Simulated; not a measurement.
# Be (P6_3/mmc, 2 atoms in the cell): energy less the reference against volume, fitted and tested on a withheld row

System: Be (P6_3/mmc, 2 atoms in the cell), 2 Be in the cell. From the study “Be (P6_3/mmc, 2 atoms in the cell): zone-centre modes under pressure”.

Method: DFT LDA, scalar-relativistic, plane waves, PAW; PAW set soft_1. Settings shared by all rows: cutoff 420 eV. The PAW files were made for PBE; the program adapts parts of them to the functional of the run, but their partial waves stay those of PBE, an approximation that was not tested in this session. Only the zone centre was solved, so an instability at another wavevector cannot show here.

Each row is one cell with its response, relaxed at fixed volume as far as symmetry leaves anything free; energies are extrapolated to zero smearing, and E0 is that at rest; shape and atoms are relaxed in each cell where symmetry leaves them free; all runs use 24×24×12 k points and Methfessel-Paxton smearing of 0.2 eV.

Computed values, one withheld:

```
volume (Å³/atom)  energy less the reference (meV/atom)
          6.7918                                 35.89
          6.9427                                 22.26
          7.0936                                 12.15
          7.2446                                  5.24
          7.3955                                  1.27
           7.471                                  0.32
          7.5464                                  0.00
          7.6974                                  1.19
          7.8483                                     ?
          7.9992                                 10.19
```

Q: Choose a law, fit it, and give the withheld energy less the reference (volume = 7.8483 Å³/atom).

**Law.** Energy against volume follows the Birch–Murnaghan form, which is a polynomial in the Eulerian strain: third order, a cubic in t = (V/7.471)^(−2/3) − 1. In symbols, E = c0 + c1 t + c2 t² + c3 t³, with energy less the reference in meV/atom.

**Fit.** Least squares on 9 rows gives c0 = 0.31351, c1 = 93.7832, c2 = 6986.54 and c3 = -2294.65.

```
volume (Å³/atom)           t  computed     fit  computed − fit
          6.7918    0.065604     35.89  35.888           0.002
          6.9427    0.050107     22.26  22.265          -0.005
          7.0936    0.035161     12.15  12.149           0.001
          7.2446    0.020727      5.24   5.238           0.002
          7.3955   0.0067944      1.27   1.273          -0.003
           7.471           0      0.32   0.314           0.006
          7.5464  -0.0066722      0.00  -0.001           0.001
          7.6974   -0.019706      1.19   1.196          -0.006
          7.9992    -0.04452     10.19  10.188           0.002
```

The slope vanishes at t = -0.00669, so the minimum lies at V = 7.471 × (1 + t)^(−3/2) = 7.547 Å³/atom. There B = V d²E/dV² = (4/9)(1 + t)² (d²E/dt²) / V = 131 GPa.

**Prediction.** At volume = 7.8483 Å³/atom, t = -0.032312, so the law predicts 4.655 meV/atom. The computed value is 4.65 meV/atom, within one unit of its last digit of the prediction. The row lies between fitted rows, so this is an interpolation. The miss is of the size of the rounding of the printed values.

Measured cost of this study's runs, whether or not they are used above (LDA, Be, 2 atoms, cutoff 420 eV), all on 4 threads of Arm Neoverse V2, shared host:

| run | k-mesh | runs | wall time |
| --- | --- | --- | --- |
| cell relaxation | 9×9×6 | 1 | 0.68 s |
| cell relaxation | 21×21×12 | 1 | 2.5 s |
| cell relaxation | 24×24×12 | 10 | 2.6 to 2.8 s each |
| DFPT phonons | 24×24×12 | 10 | 4.5 to 5.1 s each |

[Logs are printed without paths, hosts, clocks, repeated set-up lines and the standing remarks that a program may print on its own settings, such as how far it seeks lower states.]

[Hosts, paths, dates, database ids (printed as entryN), source tags and the programs' standing remarks are cut or masked in the printed files.]
